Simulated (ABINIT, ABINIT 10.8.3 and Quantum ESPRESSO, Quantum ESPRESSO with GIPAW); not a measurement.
**Shieldings in RbCl in space group Pm-3m from a nuclear dipole's orbital moment**

How well do two plane-wave methods agree on the shieldings of RbCl in space group Pm-3m?

Calculated with ABINIT 10.8.3 and Quantum ESPRESSO with GIPAW; DFT, plane-wave PAW; levels as the steps name them.

## (1) Set-up

Symmetry: Pm-3m, No. 221, cubic system. Conventional cell: a = 3.740 Å, b = 3.740 Å, c = 3.740 Å, α = 90.00°, β = 90.00°, γ = 90.00°. Nearest to Rb lie 8 Cl at 3.24 Å. Cl has 8 Rb at 3.24 Å nearest. Farther neighbours and most contacts between anions are not listed.

## (2) GIPAW: ground state

The first road is linear response to a uniform field, which keeps the symmetry and yields every site at once.

A patched development version of Quantum ESPRESSO; PAW files made with ld1.x from the pslibrary 1.0.0 recipes.

File scf.in:

```
&control
  calculation = 'scf'
  prefix = 'x'
  outdir = './tmp/'
  pseudo_dir = './'
/
&system
  ibrav = 0
  nat = 2
  ntyp = 2
  ecutwfc = 55
  ecutrho = 330
  nbnd = 10
/
&electrons
  conv_thr = 1.0d-10
  mixing_beta = 0.7
  electron_maxstep = 100
/
ATOMIC_SPECIES
  Rb 85.468 Rb.pbe-spn-kjpaw_psl.1.0.0-gipaw.UPF
  Cl 35.450 Cl.pbe-n-kjpaw_psl.1.0.0-gipaw.UPF
CELL_PARAMETERS angstrom
  3.74000000 0.00000000 0.00000000
  0.00000000 3.74000000 0.00000000
  0.00000000 0.00000000 3.74000000
ATOMIC_POSITIONS crystal
  Rb 0.00000000 0.00000000 0.00000000
  Cl 0.50000000 0.50000000 0.50000000
K_POINTS automatic
  5 5 5 0 0 0
```

The run is started by

```
> mpirun -np 4 pw.x -nk 4 -in scf.in > scf.out
```

Numbers of over 12 decimals in the logs are rounded to 6 here.

Output:

```text
using ibrav=0 with symmetry is DISCOURAGED, use correct ibrav instead

     bravais-lattice index     =            0
     lattice parameter (alat)  =       7.0676  a.u.
     unit-cell volume          =     353.0298 (a.u.)^3
     number of atoms/cell      =            2
     number of atomic types    =            2
     number of electrons       =        16.00
     number of Kohn-Sham states=           10
     kinetic-energy cutoff     =      55.0000  Ry
     charge density cutoff     =     330.0000  Ry
     scf convergence threshold =      1.0E-10
     mixing beta               =       0.7000
     number of iterations used =            8  plain     mixing
     Exchange-correlation= SLA-PW-PBX-PBC
                           (   1   4   3   4   0   0   0)
[...]
Rb                9.00    85.46800     Rb( 1.00)
     Cl                7.00    35.45000     Cl( 1.00)

     48 Sym. Ops., with inversion, found
[...]
number of k points=    10
[...]
Dense  grid:    35729 G-vectors     FFT dimensions: (  45,  45,  45)

     Smooth grid:    19549 G-vectors     FFT dimensions: (  36,  36,  36)

     Check: negative core charge=   -0.000002

     Initial potential from superposition of free atoms

     starting charge      15.9772, renormalised to      16.0000
     Starting wfcs are   12 randomized atomic wfcs

     Self-consistent Calculation

     iteration #  1     ecut=    55.00 Ry     beta= 0.70
     Davidson diagonalization with overlap
     ethr =  1.00E-02,  avg # of iterations =  5.9

     Threshold (ethr) on eigenvalues was too large:
     Diagonalizing with lowered threshold

     Davidson diagonalization with overlap
     ethr =  4.53E-04,  avg # of iterations =  2.5

     total energy              =    -319.48603165 Ry
     estimated scf accuracy    <       0.06824214 Ry

     iteration #  2     ecut=    55.00 Ry     beta= 0.70
     Davidson diagonalization with overlap
     ethr =  4.27E-04,  avg # of iterations =  2.7

     total energy              =    -319.50820656 Ry
     estimated scf accuracy    <       0.01954808 Ry

     iteration #  3     ecut=    55.00 Ry     beta= 0.70
[...]
total energy              =    -319.51183035 Ry
     estimated scf accuracy    <       0.00029253 Ry

[...]
total energy              =    -319.51191666 Ry
[...]
iteration #  9     ecut=    55.00 Ry     beta= 0.70
     Davidson diagonalization with overlap
     ethr =  1.82E-12,  avg # of iterations =  3.7

     total energy              =    -319.51191666 Ry
     estimated scf accuracy    <          3.0E-10 Ry

     iteration # 10     ecut=    55.00 Ry     beta= 0.70
     Davidson diagonalization with overlap
     ethr =  1.82E-12,  avg # of iterations =  2.0

     The highest empty levels of an scf can be off by 1 eV or more

     End of self-consistent calculation
     [one-electron energies left out]

     highest occupied, lowest unoccupied level (ev):     3.9936    9.8013

!    total energy              =    -319.51191666 Ry
     total all-electron energy =     -6885.724144 Ry
     estimated scf accuracy    <          4.7E-13 Ry

     The total energy is the sum of the following terms:
     one-electron contribution =      -6.57605248 Ry
     hartree contribution      =      11.39922168 Ry
     xc contribution           =     -30.35284203 Ry
     ewald contribution        =     -66.48568393 Ry
     one-center paw contrib.   =    -227.49655991 Ry

     convergence has been achieved in  10 iterations
[...]
JOB DONE.
```

It took 4.6 s on 4 MPI ranks of Arm Neoverse V2, shared host; peak memory 0.41 GiB; 18 s of CPU time.

## (3) GIPAW: response

File nmr.in:

```
&inputgipaw
  job = 'nmr'
  prefix = 'x'
  tmp_dir = './tmp/'
  restart_mode = 'from_scratch'
  verbosity = 'low'
  q_gipaw = 0.01
  spline_ps = .true.
  conv_threshold = 1.0d-14
  use_nmr_macroscopic_shape = .false.
  pawproj(1) = .true.
  pawproj(2) = .true.
/
```

The run is started by

```
> mpirun -np 4 gipaw.x -in nmr.in > nmr.out
```

Output:

```text
[banner, memory and clock lines left out]
[a note of our patched build left out]

     Parallelizing q-star over 1 images

     IMPORTANT: XC functional enforced from input :
     Exchange-correlation= PBE
                           (   1   4   3   4   0   0   0)
     Any further DFT definition will be discarded
     Please, verify this is what you really want

     Check: negative core charge=   -0.000002
[...]
projs nearly linearly dependent: l=0  n1,n2= 1, 2  s=  0.99581283
[...]
alpha_pv=     48.5449 eV

     spline_ps is .false., expect some extrapolation errors

     q-space interpolation up to    66.00 Rydberg

     GIPAW job: nmr
     NMR macroscopic correction: no
[...]
Computing the magnetic susceptibility     isolve=0    ethr=  0.1000E-13
     Starting from scratch
     k-point #    1 of    10      pool #  1    cpu time:       0.6
[...]
End of magnetic susceptibility calculation

     f-sum rule (1st term):
           -17.7966          0.0000          0.0000
             0.0000        -17.7966          0.0000
             0.0000          0.0000        -17.7966

     f-sum rule (2nd term):
            -0.1837          0.0000          0.0000
             0.0000         -0.1837          0.0000
             0.0000          0.0000         -0.1837

     f-sum rule (should be   -17.9754):
           -17.9803          0.0000          0.0000
             0.0000        -17.9803          0.0000
             0.0000          0.0000        -17.9803

[... susceptibilities left out ...]
     Contributions to the NMR chemical shifts: -------------------------------

     Macroscopic shape contribution in ppm:                    0.00
             0.0000          0.0000          0.0000
             0.0000          0.0000          0.0000
             0.0000          0.0000          0.0000

     Core contribution in ppm:

     Atom  1  Rb  pos: (  0.000000  0.000000  0.000000)  core sigma:        3328.08
     Atom  2  Cl  pos: (  0.500000  0.500000  0.500000)  core sigma:        1050.85

     Bare contribution in ppm:

     Atom  1  Rb  pos: (  0.000000  0.000000  0.000000)  bare sigma:          99.38
[...]
Atom  2  Cl  pos: (  0.500000  0.500000  0.500000)  bare sigma:          67.15
[...]
Diamagnetic contribution in ppm:

     Atom  1  Rb  pos: (  0.000000  0.000000  0.000000)  dia sigma:         -15.98
[...]
Atom  2  Cl  pos: (  0.500000  0.500000  0.500000)  dia sigma:          -8.15
[...]
Paramagnetic contribution in ppm:

     Atom  1  Rb  pos: (  0.000000  0.000000  0.000000)  para sigma:       -1182.07
[...]
Atom  2  Cl  pos: (  0.500000  0.500000  0.500000)  para sigma:        -481.24
[...]
Paramagnetic US occ-occ contribution in ppm:

     Atom  1  Rb  pos: (  0.000000  0.000000  0.000000)  para_oo sigma:          -1.16
[...]
Atom  2  Cl  pos: (  0.500000  0.500000  0.500000)  para_oo sigma:          -0.03
[...]
Paramagnetic US L_R Q_R contribution in ppm:

     Atom  1  Rb  pos: (  0.000000  0.000000  0.000000)  para_lq sigma:         730.71
[...]
Atom  2  Cl  pos: (  0.500000  0.500000  0.500000)  para_lq sigma:         158.06
[...]
Total NMR chemical shifts in ppm: ---------------------------------------
     (adopting the Simpson convention for anisotropy and asymmetry)-----------

     Atom  1  Rb  pos: (  0.000000  0.000000  0.000000)  Total sigma:        2958.95
[...]
Rb      1    anisotropy:     -0.00    eta:    0.0000
[...]
Atom  2  Cl  pos: (  0.500000  0.500000  0.500000)  Total sigma:         786.63
[...]
Cl      2    anisotropy:     -0.00    eta:    0.0000
[...]
```

Wall time 21 s (4 MPI ranks); peak memory 0.29 GiB; 83 s of CPU time.

## (4) Converse method: dipole on Rb1; PBE, zora 0, 25 Ha, 4×4×4 (shifted)

A nuclear dipole of one atomic unit is put on one atom. The ground state with the dipole is followed by the k-derivatives of the wave functions, and the induced orbital moment, with its sign turned, is the shielding tensor applied to the dipole's direction; the site's symmetry gives the rest. The dipole breaks time reversal, so the whole zone is sampled. JTH 2.0 datasets hold the cores' Lamb term.

File run.abi:

```
ndtset 2
acell 3*1.0 Angstrom
rprim
  3.74000000 0.00000000 0.00000000
  0.00000000 3.74000000 0.00000000
  0.00000000 0.00000000 3.74000000
natom 2
ntypat 2
znucl 37 17
typat 1 2
xred
  0.00000000 0.00000000 0.00000000
  0.50000000 0.50000000 0.50000000
pseudos "Rb_PBE_JTH.xml, Cl_PBE_JTH.xml"
ecut 25
pawecutdg 50
pawovlp -1
kptopt 3
ngkpt 4 4 4
nshiftk 1
shiftk 0.5 0.5 0.5
nband 8
occopt 1
nsym 1
symmorphi 0
istwfk *1
chkprim 0
chksymbreak 0
chksymtnons 0
optforces 0
optstress 0
pawcpxocc 2
usexcnhat 0
paral_atom 0
paral_kgb 0
prtden 0
prteig 0
prtebands 0
prtgsr 0
natnd 1
iatnd 1
atndlist 1 0 0
tolvrs1 1d-14
nstep1 50
rfddk2 1
rfdir2 1 1 1
iscf2 -3
getwfk2 -1
orbmag2 2
tolwfr2 1d-18
nstep2 30
prtwf2 0
```

The run is started by

```
> abinit run.abi > log
```

Output:

```text
DATASET    1 : space group P1 (#  1); Bravais aP (primitive triclinic)
[...]
Values of the parameters that define the memory need for DATASET  1.
     intxc =       0    ionmov =       0      iscf =      17    lmnmax =      13
     lnmax =       5     mgfft =      32  mpssoang =       3    mqgrid =    3001
     natom =       2  nloc_mem =       2    nspden =       1   nspinor =       1
    nsppol =       1      nsym =       1    n1xccc =       1    ntypat =       2
    occopt =       1   xclevel =       2
       mpw =        2118          nfft =       32768          nkpt =          64
 PAW method is used; the additional fine FFT grid is defined by:
   mgfftf=        48    nfftf =    110592
[...]
DATASET    2 : space group P1 (#  1); Bravais aP (primitive triclinic)
[...]
Values of the parameters that define the memory need for DATASET  2 (RF).
     intxc =       0      iscf =      -3    lmnmax =      13     lnmax =       5
     mgfft =      32  mpssoang =       3    mqgrid =    3001     natom =       2
  nloc_mem =       2    nspden =       1   nspinor =       1    nsppol =       1
      nsym =       1    n1xccc =       1    ntypat =       2    occopt =       1
   xclevel =       2
      nfft =       32768          nkpt =          64
[...]
acell      1.8897261259E+00  1.8897261259E+00  1.8897261259E+00 Bohr
              amu      8.54678000E+01  3.54527000E+01
         atndlist      1.0000000000E+00  0.0000000000E+00  0.0000000000E+00
[...]
ecut      2.50000000E+01 Hartree
           getwfk1          0
           getwfk2         -1
            iatnd        1    0
             iscf1         17
             iscf2         -3
              ixc     -101130
           jdtset        1    2
     [kpt list left out]
           kptopt           3
         kptrlatt        4    0    0      0    4    0      0    0    4
[...]
natnd           1
            natom           2
            nband           8
           ndtset           2
            ngfft          32      32      32
          ngfftdg          48      48      48
             nkpt          64
            nstep1         50
            nstep2         30
             nsym           1
           ntypat           2
        nucdipmom      1.0000000000E+00  0.0000000000E+00  0.0000000000E+00
[...]
occ      2.000000  2.000000  2.000000  2.000000  2.000000  2.000000
[...]
optforces           0
        optstress           0
           orbmag1          0
           orbmag2          2
        pawcpxocc           2
        pawecutdg      5.00000000E+01 Hartree
          pawovlp     -1.0000000000E+00
[...]
rfddk1          0
            rfddk2          1
            rprim      3.7400000000E+00  0.0000000000E+00  0.0000000000E+00
[...]
shiftk      5.00000000E-01  5.00000000E-01  5.00000000E-01
          spgroup           1
        symmorphi           0
           tolvrs1     1.00000000E-14
           tolvrs2     0.00000000E+00
           tolwfr1     0.00000000E+00
           tolwfr2     1.00000000E-18
            typat      1  2
        usexcnhat           0
           useylm           1
     [wtk list left out]
[...]
xred      0.0000000000E+00  0.0000000000E+00  0.0000000000E+00
[...]
znucl       37.00000   17.00000
[...]
dimensions: {natom: 2, nkpt: 64, mband: 8, nsppol: 1, nspinor: 1, nspden: 1, mpw: 2118, }
cutoff_energies: {ecut:  25.0, pawecutdg:  50.0, }
electrons: {nelect:   1.60000000E+01, charge:   0.00000000E+00, occopt:   1.00000000E+00, tsmear:   1.00000000E-02, }
[...]
Unit cell volume ucvol=  3.5302983E+02 bohr^3
[...]
Coarse grid specifications (used for wave-functions):
[...]
Fine grid specifications (used for densities):
[...]
8.69877870E+02                                ecore*ucvol(ha*bohr**3)
[...]
solver: {iscf: 17, nstep: 50, nline: 4, wfoptalg: 10, }
tolerances: {tolvrs: 1.00E-14, }
[...]
ETOT  1  -39.619625080153    -3.962E+01 4.328E-02 2.204E+00
 ETOT  2  -39.639216820628    -1.959E-02 1.109E-05 4.942E-01
 ETOT  3  -39.638587965855     6.289E-04 7.930E-07 1.744E-01
 ETOT  4  -39.638327085519     2.609E-04 4.772E-06 6.845E-03
 ETOT  5  -39.638354734612    -2.765E-05 5.837E-07 7.104E-04
 ETOT  6  -39.638357157523    -2.423E-06 3.213E-08 6.293E-05
 ETOT  7  -39.638357206290    -4.877E-08 1.023E-09 1.365E-05
 ETOT  8  -39.638357169389     3.690E-08 1.631E-09 5.311E-07
 ETOT  9  -39.638357170605    -1.216E-09 9.175E-11 4.938E-08
 ETOT 10  -39.638357170516     8.888E-11 5.462E-12 9.994E-10
 ETOT 11  -39.638357170516     7.248E-13 1.944E-13 4.347E-11
 ETOT 12  -39.638357170516    -3.482E-13 5.881E-15 7.099E-12
 ETOT 13  -39.638357170516     3.553E-14 1.798E-16 4.846E-13
 ETOT 14  -39.638357170516     0.000E+00 5.216E-17 5.106E-14
 ETOT 15  -39.638357170516     2.274E-13 6.468E-19 6.262E-15

 At SCF step   15       nres2   =  6.26E-15 < tolvrs=  1.00E-14 =>converged.
[...]
f-sum rule ratio=    1.1493375632E+00
 Expectation of eigenvalue derivatives (hartree) for nkpt=  64  k points:
  (in case of degenerate eigenvalues, averaged derivative)
 [levels by k-point left out]

 Nine components of 2nd-order total energy (hartree) are
 1,2,3: 0th-order hamiltonian combined with 1st-order wavefunctions
     kin0=   2.59807095E+01 eigvalue=   2.88116780E+00  local=  -1.82134653E+01  nclr dpl0=  -2.18307664E-07
 4,5,6: 1st-order hamiltonian combined with 1st and 0th-order wfs
     kin1=  -2.90680820E+01  Hartree=   0.00000000E+00     xc=   0.00000000E+00  nclr dpl1=   0.00000000E+00
 7,8,9: eventually, occupation + non-local contributions
    edocc=   0.00000000E+00     enl0=   1.97463110E+00   enl1=   3.34488312E+00
 10: eventually, PAW "on-site" Hxc contribution: epaw1=   0.00000000E+00
 1-10 gives the relaxation energy (to be shifted if some occ is /=2.0)
   erelax=  -1.31001561E+01
 11 Contribution from 1st-order change of wavefunctions overlap
 eovl1 =  -2.38556639E-01
  No Ewald or frozen-wf contrib.: the relaxation energy is the total one
 2DEtotal=   -0.1310015608E+02 Ha. Also 2DEtotal=   -0.356473407051E+03 eV
    (  non-var. 2DEtotal :   -1.3100156082E+01 Ha)
[...]
symkpt : not enough symmetry to change the number of k points.

 Initialisation of the first-order wave-functions :
  ireadwf=   0
[...]
solver: {iscf: -3, nstep: 30, nline: 4, wfoptalg: 10, }
tolerances: {tolwfr: 1.00E-18, }
[...]
ETOT  8  -13.100162811703      2.309E-14 1.946E-18 0.000E+00
 ETOT  9  -13.100162811703     -7.105E-15 9.849E-19 0.000E+00

 At SCF step    9   max residual=  9.85E-19 < tolwfr=  1.00E-18 =>converged.
[...]
----iterations are completed or convergence reached----
[...]
f-sum rule ratio=    1.1493375591E+00
 Expectation of eigenvalue derivatives (hartree) for nkpt=  64  k points:
  (in case of degenerate eigenvalues, averaged derivative)
 [levels by k-point left out]

 Nine components of 2nd-order total energy (hartree) are
 1,2,3: 0th-order hamiltonian combined with 1st-order wavefunctions
     kin0=   2.59807416E+01 eigvalue=   2.88116862E+00  local=  -1.82134769E+01  nclr dpl0=  -3.38954292E-07
 4,5,6: 1st-order hamiltonian combined with 1st and 0th-order wfs
     kin1=  -2.90680819E+01  Hartree=   0.00000000E+00     xc=   0.00000000E+00  nclr dpl1=  -3.08978781E-10
 7,8,9: eventually, occupation + non-local contributions
    edocc=   0.00000000E+00     enl0=   1.97461781E+00   enl1=   3.34486831E+00
 10: eventually, PAW "on-site" Hxc contribution: epaw1=   0.00000000E+00
 1-10 gives the relaxation energy (to be shifted if some occ is /=2.0)
   erelax=  -1.31001628E+01
 11 Contribution from 1st-order change of wavefunctions overlap
 eovl1 =  -2.38556014E-01
  No Ewald or frozen-wf contrib.: the relaxation energy is the total one
 2DEtotal=   -0.1310016281E+02 Ha. Also 2DEtotal=   -0.356473590154E+03 eV
    (  non-var. 2DEtotal :   -1.3100162811E+01 Ha)
[...]
symkpt : not enough symmetry to change the number of k points.

 Initialisation of the first-order wave-functions :
  ireadwf=   0
[...]
solver: {iscf: -3, nstep: 30, nline: 4, wfoptalg: 10, }
tolerances: {tolwfr: 1.00E-18, }
[...]
ETOT  2  -13.100134551176     -9.352E-03 3.445E-05 0.000E+00
 ETOT  3  -13.100162702410     -2.815E-05 1.062E-07 0.000E+00
 ETOT  4  -13.100162811933     -1.095E-07 5.054E-10 0.000E+00
 ETOT  5  -13.100162812422     -4.887E-10 2.198E-12 0.000E+00
 ETOT  6  -13.100162812424     -2.435E-12 1.777E-14 0.000E+00
 ETOT  7  -13.100162812424     -1.599E-14 2.292E-16 0.000E+00
 ETOT  8  -13.100162812424      1.776E-15 1.946E-18 0.000E+00
 ETOT  9  -13.100162812424      3.553E-15 9.849E-19 0.000E+00

 At SCF step    9   max residual=  9.85E-19 < tolwfr=  1.00E-18 =>converged.
[...]
----iterations are completed or convergence reached----
[...]
f-sum rule ratio=    1.1493375591E+00
 Expectation of eigenvalue derivatives (hartree) for nkpt=  64  k points:
  (in case of degenerate eigenvalues, averaged derivative)
 [levels by k-point left out]

 Nine components of 2nd-order total energy (hartree) are
 1,2,3: 0th-order hamiltonian combined with 1st-order wavefunctions
     kin0=   2.59807416E+01 eigvalue=   2.88116863E+00  local=  -1.82134769E+01  nclr dpl0=  -3.38954292E-07
 4,5,6: 1st-order hamiltonian combined with 1st and 0th-order wfs
     kin1=  -2.90680819E+01  Hartree=   0.00000000E+00     xc=   0.00000000E+00  nclr dpl1=  -3.08978843E-10
 7,8,9: eventually, occupation + non-local contributions
    edocc=   0.00000000E+00     enl0=   1.97461780E+00   enl1=   3.34486830E+00
 10: eventually, PAW "on-site" Hxc contribution: epaw1=   0.00000000E+00
 1-10 gives the relaxation energy (to be shifted if some occ is /=2.0)
   erelax=  -1.31001628E+01
 11 Contribution from 1st-order change of wavefunctions overlap
 eovl1 =  -2.38556014E-01
  No Ewald or frozen-wf contrib.: the relaxation energy is the total one
 2DEtotal=   -0.1310016281E+02 Ha. Also 2DEtotal=   -0.356473590174E+03 eV
    (  non-var. 2DEtotal :   -1.3100162812E+01 Ha)
[...]
Orbital magnetic moment computed with DFPT derivative wavefunctions

 Orbital magnetic moment, Cartesian directions :
 -2.95112731E-03 -1.02696582E-09 -6.52115608E-10

 Chern vector, Cartesian directions :
 -1.73963391E-07 -4.16831398E-12  2.59950119E-12

 Orbital magnetic moment, term-by-term breakdown :
     rho(1) CC :  -1.85147320E-03 -1.58118962E-10 -5.05923608E-11
    rho(1) VV1 :   5.93891478E-04 -7.66689997E-13 -1.17841253E-12
    rho(1) VV2 :  -3.61179844E-05 -8.06421810E-12 -5.65995668E-12
     rho(0) NL :   3.64369565E-03 -5.89601465E-10 -4.66716438E-10
   <L_R> terms :  -1.99653018E-03 -2.70415895E-10 -1.27968057E-10
 <A0.An> terms :   2.34865754E-05  1.40749546E-15 -3.82428404E-16
    Lamb terms :  -3.32807964E-03  0.00000000E+00  0.00000000E+00
 Chern vector, term-by-term breakdown :
  Ch CC :   4.37191505E-06 -4.19740087E-12  2.58782505E-12
 Ch vv1 :  -4.54587844E-06  2.90868972E-14  1.16761417E-14
 Ch vv2 :  -5.71747239E-21 -4.01053093E-21 -2.24364688E-21
[...]
---- first-order wavefunction calculations are completed ----

 respfn : d/dk was computed, but no 2DTE, so no DDB output.

== END DATASET(S) ==

[key lines of the parts left out:]
Total energy DC (eV): -9.36850499152669E+04
```

Along the dipole the shielding is 2951.1 ppm. The Chern vector, which should vanish, has length 1.7e-07.

[end of part 1 of 2]

[Banner, clock, file and dataset-listing lines were taken out of the logs.]

[Logs are printed without paths, hosts, clocks, repeated set-up lines and the standing remarks that a program may print on its own settings, such as how far it seeks lower states.]

[Hosts, paths, dates, database ids (printed as entryN), source tags and the programs' standing remarks are cut or masked in the printed files.]

[This study's Quantum ESPRESSO runs used a patched development version (8.0dev).]
